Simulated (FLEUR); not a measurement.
**Energy mapping worked by hand: GdTe**

Aim: get Heisenberg couplings of GdTe from the energies of collinear orders, with pencil and paper, and test them on an order left out of the fit.

Program: FLEUR MaX-R8.1. Level of theory: PBE with U = 6 eV on Gd f; all-electron FLAPW, Dirac cores, scalar-relativistic bands. Results are calculated unless marked as measured.

## 1. The structure

The structure is cubic, space group Fm-3m (No. 225). The conventional cell has a = 6.226 Å, b = 6.226 Å, c = 6.226 Å, α = 90.00°, β = 90.00°, γ = 90.00°. Nearest to Gd lie 6 Te at 3.11 Å. Nearest to Te lie 6 Gd at 3.11 Å. Farther neighbours and most contacts between anions are not listed.

The cell comes from a database of computed structures and need not be the stable phase.

## 2. The parallel order

All energies count from this run. The U counters the self-interaction that shrinks the moments of a localised shell.

The file n_mmp_mat seeds the f occupations with whole cubic orbitals by Hund's first rule, so that the U acts from the first pass. inpgen writes inp.xml from crystal.txt; cutoffs, mixing, functional, smearing and local orbitals are then set in the file. The k list default-1 (kpts.xml, not shown) is a Γ-centred 6×6×6 mesh; where the ranks do not divide the number of points, some are split in two of half the weight.

inp.xml

```
<?xml version="1.0" encoding="UTF-8" standalone="no"?>
<fleurInput fleurInputVersion="0.39">
   <comment>
      GdTe
   </comment>
   <calculationSetup>
      <cutoffs Kmax="3.6" Gmax="10.8" GmaxXC="10.8" numbands="0"/>
      <scfLoop itmax="120" minDistance="0.0001" maxIterBroyd="15" imix="Anderson" alpha="0.05" precondParam="0.0" spinf="2.0" sdNocoIR="T"/>
      <coreElectrons ctail="T" frcor="F" kcrel="0" coretail_lmax="0"/>
      <xcFunctional name="pbe" relativisticCorrections="F"/>
      <magnetism jspins="2"/>
      <soc l_soc="F" theta="0.0" phi="0.0" spav="F"/>
      <expertModes spex="0" secvar="F"/>
      <geometryOptimization l_f="F" forcealpha="1.0" forcemix="BFGS" epsdisp="0.00001" epsforce="0.00001"/>
      <ldaU l_linMix="F" mixParam="0.05" spinf="1.0"/>
   </calculationSetup>
   <cell>
      <bzIntegration valenceElectrons="34.0" mode="hist" fermiSmearingEnergy="0.00183747">
         <kPointListSelection listName="default-1"/>
         <xi:include xmlns:xi="http://www.w3.org/2001/XInclude" href="kpts.xml"> </xi:include>
      </bzIntegration>
      <xi:include xmlns:xi="http://www.w3.org/2001/XInclude" href="sym.xml"> </xi:include>
      <bulkLattice scale="1.0">
         <bravaisMatrix>
            <row-1>    0.0000000000000000     5.8825827481224611     5.8825827481224611</row-1>
            <row-2>    5.8825827481224611     0.0000000000000000     5.8825827481224611</row-2>
            <row-3>    5.8825827481224611     5.8825827481224611     0.0000000000000000</row-3>
         </bravaisMatrix>
      </bulkLattice>
   </cell>
   <atomSpecies>
      <species name="Gadolinium7.000" element="Gd" atomicNumber="64">
         <mtSphere radius="2.8" gridPoints="925" logIncrement="0.014"/>
         <atomicCutoffs lmax="10" lnonsphr="8"/>
         <electronConfig flipSpins="F">
            <coreConfig>(1s1/2) (2s1/2) (2p1/2) (2p3/2) (3s1/2) (3p1/2) (3p3/2) (4s1/2) (3d3/2) (3d5/2) (4p1/2) (4p3/2) (4d3/2) (4d5/2)</coreConfig>
            <valenceConfig>(5s1/2) (5p1/2) (5p3/2) (6s1/2) (4f5/2) (4f7/2) (5d3/2) (5d5/2)</valenceConfig>
            <stateOccupation state="(4f5/2)" spinUp="2.5" spinDown="0.5"/>
            <stateOccupation state="(4f7/2)" spinUp="4.0" spinDown="0.0"/>
            <stateOccupation state="(5d3/2)" spinUp="0.4" spinDown="0.0"/>
            <stateOccupation state="(5d5/2)" spinUp="0.6" spinDown="0.0"/>
         </electronConfig>
         <energyParameters s="6" p="6" d="5" f="4"/>
         <ldaU l="3" U="6.0" J="0.0" l_amf="F"/>
         <lo type="SCLO" l="0" n="5" eDeriv="0"/>
         <lo type="SCLO" l="1" n="5" eDeriv="0"/>
      </species>
      <species name="Tellurium (Te)" element="Te" atomicNumber="52">
         <mtSphere radius="2.8" gridPoints="925" logIncrement="0.014"/>
         <atomicCutoffs lmax="10" lnonsphr="8"/>
         <electronConfig flipSpins="F">
            <coreConfig>(1s1/2) (2s1/2) (2p1/2) (2p3/2) (3s1/2) (3p1/2) (3p3/2) (4s1/2) (3d3/2) (3d5/2) (4p1/2) (4p3/2)</coreConfig>
            <valenceConfig>(5s1/2) (4d3/2) (4d5/2) (5p1/2) (5p3/2)</valenceConfig>
            <stateOccupation state="(5p1/2)" spinUp="0.666667" spinDown="0.666667"/>
            <stateOccupation state="(5p3/2)" spinUp="1.333333" spinDown="1.333333"/>
         </electronConfig>
         <energyParameters s="5" p="5" d="5" f="4"/>
         <lo type="SCLO" l="2" n="4" eDeriv="0"/>
      </species>
   </atomSpecies>
   <atomGroups>
      <atomGroup species="Gadolinium7.000">
         <relPos label="                   1">.0000000000 .0000000000 .0000000000</relPos>
         <force calculate="T" relaxXYZ="TTT"/>
      </atomGroup>
      <atomGroup species="Tellurium (Te)">
         <relPos label="                   2">1.000/2.000 1.000/2.000 1.000/2.000</relPos>
         <force calculate="T" relaxXYZ="TTT"/>
      </atomGroup>
   </atomGroups>
   <output dos="F" band="F" slice="F">
      <bandDOS minEnergy="-.5*Htr" maxEnergy="0.5*Htr" sigma="0.015" storeEVData="T"/>
      <plotting iplot="0" polar="F">
         <plot TwoD="T" vec1="  1.0  0.0  0.0" vec2="  0.0  1.0  0.0" vec3="  0.0  0.0  1.0" zero="  0.0  0.0  0.0" file="plot"/>
      </plotting>
      <moessbauerParams electricFieldGradient="F" isomerShift="F" coreHyperfine="F" valenceHyperfine="F"/>
   </output>
</fleurInput>
```

crystal.txt

```
GdTe
&input film=F cartesian=F /
0.00000000000  3.11292873160  3.11292873160
3.11292873160  0.00000000000  3.11292873160
3.11292873160  3.11292873160  0.00000000000
1.8897261246
1.0 1.0 1.0

2
64 0.00000000000  0.00000000000  0.00000000000 : 7.000
52 0.50000000000  0.50000000000  0.50000000000

&kpt div1=6 div2=6 div3=6 gamma=T /
```

The run is started by

```
$ OMP_NUM_THREADS=1 inpgen -f crystal.txt > inpgen.log  # inp.xml is then edited as shown
$ OMP_NUM_THREADS=1 mpirun -n 4 fleur_MPI > fleur.log
```

The program printed:

```text
Welcome to FLEUR        (www.flapw.de)
      MaX-Release 8.1          (www.max-centre.eu)

 ========== k-point set info ==========
 Selected k-point list: default-1
 k-point list type: mesh
 6 x 6 x 6
 Number of k points: 16

 [... set-up left out ...]
 Iteration:     1   Distance:      20.42404620 me/bohr^3
 Iteration:     2   Distance:      19.50034266 me/bohr^3
 Iteration:     3   Distance:       3.13840071 me/bohr^3
 Iteration:     4   Distance:       1.00985218 me/bohr^3
 Iteration:     5   Distance:       0.55358912 me/bohr^3
[...]
[... left out ...]
            <freeEnergy value="-18077.5606922018"/>
            <extrapolationTo0K value="-18077.5605260271"/>
         </totalEnergy>
         [... left out ...]
         <ldaUDensityMatrixConvergence>
            <distance spin="1" distance="0.000000"/>
            <distance spin="2" distance="0.000000"/>
         </ldaUDensityMatrixConvergence>
         <densityConvergence units="me/bohr^3">
            <chargeDensity spin="1" distance="0.0000218290"/>
            <chargeDensity spin="2" distance="0.0000175314"/>
            <overallChargeDensity distance="0.0000264430"/>
            <spinDensity distance="0.0000294700"/>
         </densityConvergence>
      </iteration>
```

Elapsed: 16 s, on 4 MPI ranks of Arm Neoverse V1, shared host; peak memory 0.24 GiB; 63 s of CPU time.

Spin moment in the muffin-tin sphere by atom:

```
atom  spin moment in the muffin-tin sphere (μB)
 Gd1                                       7.17
 Te2                                      -0.04
```

This step gave:

| Item | Value |
| --- | --- |
| free energy | -491915.4864 eV |
| program's band gap on this mesh (in a metal only a level spacing) | 0.01967 eV |
| magnetization | 7.279 μB |
| final state | ferromagnetic |

After 18 cycles the largest moment stands at 7.17 μB.

## 3. The orders used for the fit

The other orders were run with the same settings, on meshes that hold the same points. Free energies are divided by the number of Gd atoms; q is in fractions of the reciprocal vectors of the first run's cell.

```
            order  atoms   mesh  free energy (eV)     eV per Gd  largest moment (μB)
              F +      2  6×6×6      -491915.4864  -491915.4864                 7.17
AF q=(0,0,1/2) +-      4  6×6×3      -983831.0296  -491915.5148                 7.24
```

## 4. Counting neighbours

With E = −Σ J e_i·e_j over ordered pairs of unit vectors, turning a neighbour from parallel to opposed costs 2J a Gd atom. So an order lies 2 Σ n J over the parallel one, n being the opposed neighbours in each shell.

```
shell  distance (Å)  neighbours  opposed in AF q=(0,0,1/2) +-  opposed in AF q=(0,1/2,1/2) +-
   J1          4.40          12                             6                               8
   J2          6.23           6                             6                               0
```

Only J1 is kept.

## 5. Solving

```
2 × 6 × J1 = -28.4 meV    (AF q=(0,0,1/2) +-)
J1 = -2.37 meV
```

## 6. The test

The couplings now give the orders that were left out:

```
2 × 8 × (-2.37) = -37.9 meV    (AF q=(0,1/2,1/2) +-)
```

The runs themselves:

```
              order  atoms   mesh  free energy (eV)     eV per Gd  largest moment (μB)  over the parallel order (meV)  foretold (meV)
AF q=(0,1/2,1/2) +-      4  6×3×6      -983830.9756  -491915.4878                 7.16                           -1.4           -37.9
```

## 7. One more shell

One try is to add the next shell, though changing moments can also cause the miss. Both differences then fix both couplings, and no order is left for a test.

```
2 × 6 × J1 + 2 × 6 × J2 = -28.4 meV    (AF q=(0,0,1/2) +-)
2 × 8 × J1 = -1.4 meV    (AF q=(0,1/2,1/2) +-)
J1 = -0.09 meV
J2 = -2.28 meV
```

## 8. Mean-field temperature

```
gain of AF q=(0,0,1/2) +- over disorder = (12 − 2 × 6) × (-0.09) + (6 − 2 × 6) × (-2.28) = 13.7 meV
T = 2 × 13.7 / (3 × 0.08617) = 106 K
```

## 9. Summary of results

| Property | Result |
| --- | --- |
| effective coupling of the reversed pairs, counted on J1 (Gd–Gd at 4.40 Å) | -2.37 meV |
| largest miss on the orders left out | 37 meV |
| J1 with two shells | -0.09 meV |
| J2 with two shells | -2.28 meV |
| mean-field ordering temperature | 106 K |

In words: The model misses the order left out by 37 meV, 129 % of the largest distance from the parallel order, so it fails: these couplings alone don't describe the crystal. With the next shell added the couplings are J1 = -0.09 and J2 = -2.28 meV, untested. The largest moments of the orders differ by 1.1 % of the greatest. One difference fixes one number: it sums all reversed shells and need not be the coupling of the nearest one, even in sign. Mean field overstates the temperature of the model, and classical spins understate it for small quantum spins, by up to the factor (S+1)/S. The f shell is half filled, so the spin-only picture is fair.

[Logs and program files are shortened in this print: banners, set-up blocks, solver, clock and traceback lines can be left out without a mark of their own.]

[Logs are printed without paths, hosts, clocks, repeated set-up lines and the standing remarks that a program may print on its own settings, such as how far it seeks lower states.]

[Hosts, paths, dates, database ids (printed as entryN), source tags and the programs' standing remarks are cut or masked in the printed files.]

[Where a cell is said to come from a database of computed structures, the database is the Materials Project.]
